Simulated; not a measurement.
# What CeAg (Pm-3m) distorts into, part 3 of 3

Wanted: the energy along a soft mode of CeAg (Pm-3m) and the structure at the end.

DFT PBEsol, scalar-relativistic, plane waves, PAW.

So far. Step 5 (Energy along the mode, all amplitudes (two of the runs …): The lowest of the steps tried is at 0.45 Å, 48.2 meV/atom below the parent; the bottom of the well need not coincide with a step. Step 7 (The new phase in its own primitive cell): The largest force component left is 0.14 meV/Å and the pressure is 0.001 GPa, within the tolerances set. The cell now holds 22.20 Å³/atom. The relaxed cell has a, b, c = 7.286, 7.840, 3.108 Å (conventional setting).

In doubt: a part-filled 4f shell, where there is one, can sit in one of many states, so energies may not be the lowest and differences between runs may mislead; derivatives with an open 4f shell can jump between states, which bears on forces and vibrations.

## (8) Modes of the new phase, k-mesh 8×8×14

A relaxed structure may still be a saddle point, so its zone-centre modes are computed. No field response is asked, since the mesh shows no gap.

Contents of input.yaml:

```yaml
crystal:
  lattice:
    - [3.6430888107, -3.9201689282, 0.0]
    - [3.6430888107, 3.9201689282, 0.0]
    - [0.0, 0.0, 3.1082709759]
  atoms:
    - { symbol: Ce, position: [0.1850798404, 0.1850798404, 0.5], spin: 0.41 }
    - { symbol: Ce, position: [0.8149201596, 0.8149201596, 0.5], spin: 0.41 }
    - { symbol: Ag, position: [0.6854611804, 0.3145388196, 0.0] }
    - { symbol: Ag, position: [0.3145388196, 0.6854611804, 0.0] }
kpoints:
  mp_grid: { grid: [8, 8, 14] }
hamiltonian:
  xc: pbesol
scf:
  occupations: { method: gaussian, width: 0.15 }
output:
  eigenvalues: true
  populations: true
magnetization:
  spin_polarized: true
phonons:
  method: dfpt
```

Launch:

```sh
$ dft run input.yaml --threads 8 --pin off --max-ram 14336MiB --backend cpu --events-out ev --progress --plain --runs-dir out
```

Numbers of over 12 decimals in the logs are rounded to 6 here.

The program printed:

```text
[...]
zone centre: on kpoints.mp_grid the ground state, and the responses unless they are solved on pairs of k-points, stand on 272 of the mesh's 896 k-points, reduced under 2 symmetry operations, with k and −k counted as one. Each operation leaves every solved displacement unchanged or reverses it
[...]
Crystal: 4 atoms, lattice volume = 88.782 Å³
Basis set: ecut = 420 eV, 1739 PW (Γ), exchange–correlation on 72×72×48 points (8 copies of the dense FFT grid, shifted against one another)
Bands: 50, of which v1, the nominal top of the filled ones, is band 31 counted from 1 (30 counted from 0)
Symmetry: 8 space group operations
[...]
k-points: 168 of 896
[...]
Starting moments: Σ|m| = 0.82 μB on 2 of 4 sites
[...]
SCF 1 converged in 15 iterations: F = -28014.522011 eV  dr2 = 1.57e-9
[...]
k-points: 272 of 896 (irreducible under 2 space group operations, time reversal used)
[...]
SCF iter   7: F=-28014.522011 eV  HF=-28014.522011 eV  |F-HF|=0.00e0  |Δ(HF+E_count)|=  7.28e-12  Δρ=5.97e-8 (↑5.97e-8 ↓1.70e-8)  dr2=5.60e-12  dr2_m=4.02e-13  M=0.906 μB ∫|m|=0.914 μB  ethr=1.00e-12  ⟨swp⟩=4.1  Hψ=97191  notcnv=0
SCF 2 converged in 7 iterations: F = -28014.522011 eV  dr2 = 5.60e-12
DFPT response loops at Γ: preconditioner auto → Kerker (q_TF=auto, 2.570 Å⁻¹) (partly filled bands, converged f_vac=0.003); β = 1.00, the filter's whole step (`scf.mixing.beta` (0.30) is not read by the response loops under this deck's `scf.mixing.preconditioner`; to damp them name `kerker` or `kerker_dos`, under which they read `scf.mixing.beta`, and type it under 1.00, their step now; both keys bind the ground state too); Broyden in place of MSR1
SCF converged after 7 iterations
Magnetization: 0.9056 μB (31.4528 up, 30.5472 down)
Absolute magnetization: 0.9152 μB (∫|ρ↑−ρ↓|, with the PAW one-centre terms)
[...]
Per-site moments (μB) at R_I (Å): [(0.370429, 1.112533), (0.370429, 1.112533), (0.00339773, 1.199615), (0.00339773, 1.199615)]
Free energy (F): -28014.522011 eV
[...]
Internal energy: -28014.421875 eV  (E = F + TS)
E sigma→0 (E₀):  -28014.471943 eV
Entropy (-TS):   -0.100136 eV (-25.034 meV/atom)
Fermi energy:    16.265546 eV
[...]
--- Band table (eV; the first three rows and the last of 544) ---
  k-point 0 ↑: bands = [... 27 lower, 13.3080, 14.9351, 15.7194, 16.3237, 16.3429, 16.4292, 16.5017, 16.5269, ... 15 higher]
  k-point 1 ↑: bands = [... 27 lower, 13.3433, 15.0109, 15.8323, 16.3482, 16.4091, 16.4221, 16.4469, 16.5299, ... 15 higher]
  k-point 2 ↑: bands = [... 27 lower, 13.4506, 15.0963, 16.1337, 16.2954, 16.3430, 16.3622, 16.5384, 16.5702, ... 15 higher]
  k-point 271 ↓: bands = [... 27 lower, 14.2185, 15.6350, 16.3241, 16.3845, 16.5326, 16.7841, 16.8301, 16.9644, ... 15 higher]
--- Phonons (Γ-DFPT): 6 representative perturbations + reference, on 272 of 896 k-points (Σ response iterations 28) ---
  k mesh reduced under 2 symmetry operations, with k and −k counted as one. Each operation leaves every solved displacement unchanged or reverses it
  ASR residual: 1.553e-4 → 0.000e0 eV/Å²; symmetrization residual: 8.081e-5 eV/Å²
  ASR residual per site (eV/Å²): 6.97e-5 6.97e-5 1.55e-4 1.55e-4
  Γ frequencies (cm⁻¹): 0.00 0.00 0.00 33.13 83.08 95.68 109.49 109.86 126.23 129.27 132.13 166.25
  non-analytic LO–TO correction: not included (Born effective charges unavailable; polar crystals: no LO–TO splitting at Γ)
--- Löwdin populations: 4 sites ---
  site symbol       q [e]    m [muB]
     0     Ce     12.3949     0.4505
     1     Ce     12.3949     0.4505
     2     Ag     18.4843    -0.0007
     3     Ag     18.4843    -0.0007
  spilling = 0.003898 (of n_electrons = 62.000000)
```

Elapsed: 4.5 min, on 8 threads of Arm Neoverse V2, shared host; peak memory 5.3 GiB; 33 min of CPU time.

Numbers from this step:

```
sum-rule residual before enforcement                    : 1.55e-4 eV/Å²
point group                                             : mmm
highest optical mode at the zone centre (no LO-TO term) : 166.2 cm⁻¹
lowest optical zone-centre mode                         : 33.13 cm⁻¹
```

Patterns of degenerate modes are one choice out of their space. The modes at Γ (shares of kinetic energy by element, %):

| mode | frequency (cm⁻¹) | symmetry | Ce % | Ag % |
| --- | --- | --- | --- | --- |
| 1 | 0.0 | acoustic | 57 | 43 |
| 2 | 0.0 | acoustic | 57 | 43 |
| 3 | 0.0 | acoustic | 57 | 43 |
| 4 | 33.1 | B1g | 42 | 58 |
| 5 | 83.1 | B3g | 0 | 100 |
| 6 | 95.7 | B2g | 100 | 0 |
| 7 | 109.5 | B1u | 44 | 56 |
| 8 | 109.9 | Ag | 23 | 77 |
| 9 | 126.2 | B3u | 44 | 56 |
| 10 | 129.3 | B1g | 58 | 42 |
| 11 | 132.1 | B2u | 44 | 56 |
| 12 | 166.2 | Ag | 77 | 23 |

Displacements in mode 4 (33.1 cm⁻¹), the largest set to 1:
```
Ce1  0.00 -0.75  0.00
Ce2  0.00  0.75  0.00
Ag3  1.00  0.00  0.00
Ag4 -1.00  0.00  0.00
```

Displacements in mode 11 (132.1 cm⁻¹), the largest set to 1:
```
Ce1  0.00 -0.77  0.00
Ce2  0.00 -0.77  0.00
Ag3  0.00  1.00  0.00
Ag4  0.00  1.00  0.00
```

Before it was imposed, the acoustic sum rule was missed by 1.6e-4 eV/Å². Small misses are needed for a sound result but don't prove that mesh and cutoff are converged. The lowest optical mode is real, 33.1 cm⁻¹.

## (9) Results

```
unstable mode of the parent                                                      : q = (0, -0.5, -0.5), 51i cm⁻¹
depth at the lowest point sampled                                                : 48.2 meV/atom
largest atomic shift at that point                                               : 0.45 Å
space group reached (within 0.01 Å)                                              : Cmmm
energy gained over the parent (first relaxation, on the mesh of the frozen mode) : 111 meV/atom
volume per atom, phase reached                                                   : 22.2 Å³
lowest optical zone-centre mode, phase reached                                   : 33.1 cm⁻¹
highest optical mode at the zone centre (no LO-TO term), phase reached           : 166 cm⁻¹
```

What this shows: Along this mode the structure falls into Cmmm, 111 meV/atom below the parent. At the parent's cell the well is 48.25 meV/atom deep on the steps tried, with its lowest point at a shift of 0.45 Å. Relaxing atoms and cell changes the gain by +62.51 meV/atom against the lowest step (energies at zero smearing). The new phase has no imaginary mode at the zone centre of its cell; other wavevectors were not checked. Of the 3 patterns followed to their end from this parent, this one ends 20.5 meV/atom above the lowest, Pmma. Each path keeps the symmetry of its pattern, so a lower phase may lie along a pattern not tried. The ferromagnetic order comes from parallel starting moments and need not be the ground state. With no gap, or one that is small against the smearing, the frequencies hang on the k mesh and the smearing, most of all near Kohn anomalies. The 4f shell is treated without a U, so valence and screening may be off. Spin-orbit coupling is left out, which can matter for the heavy elements here.

[Logs are printed without paths, hosts, clocks, repeated set-up lines and the standing remarks that a program may print on its own settings, such as how far it seeks lower states.]

[Hosts, paths, dates, database ids (printed as entryN), source tags and the programs' standing remarks are cut or masked in the printed files.]
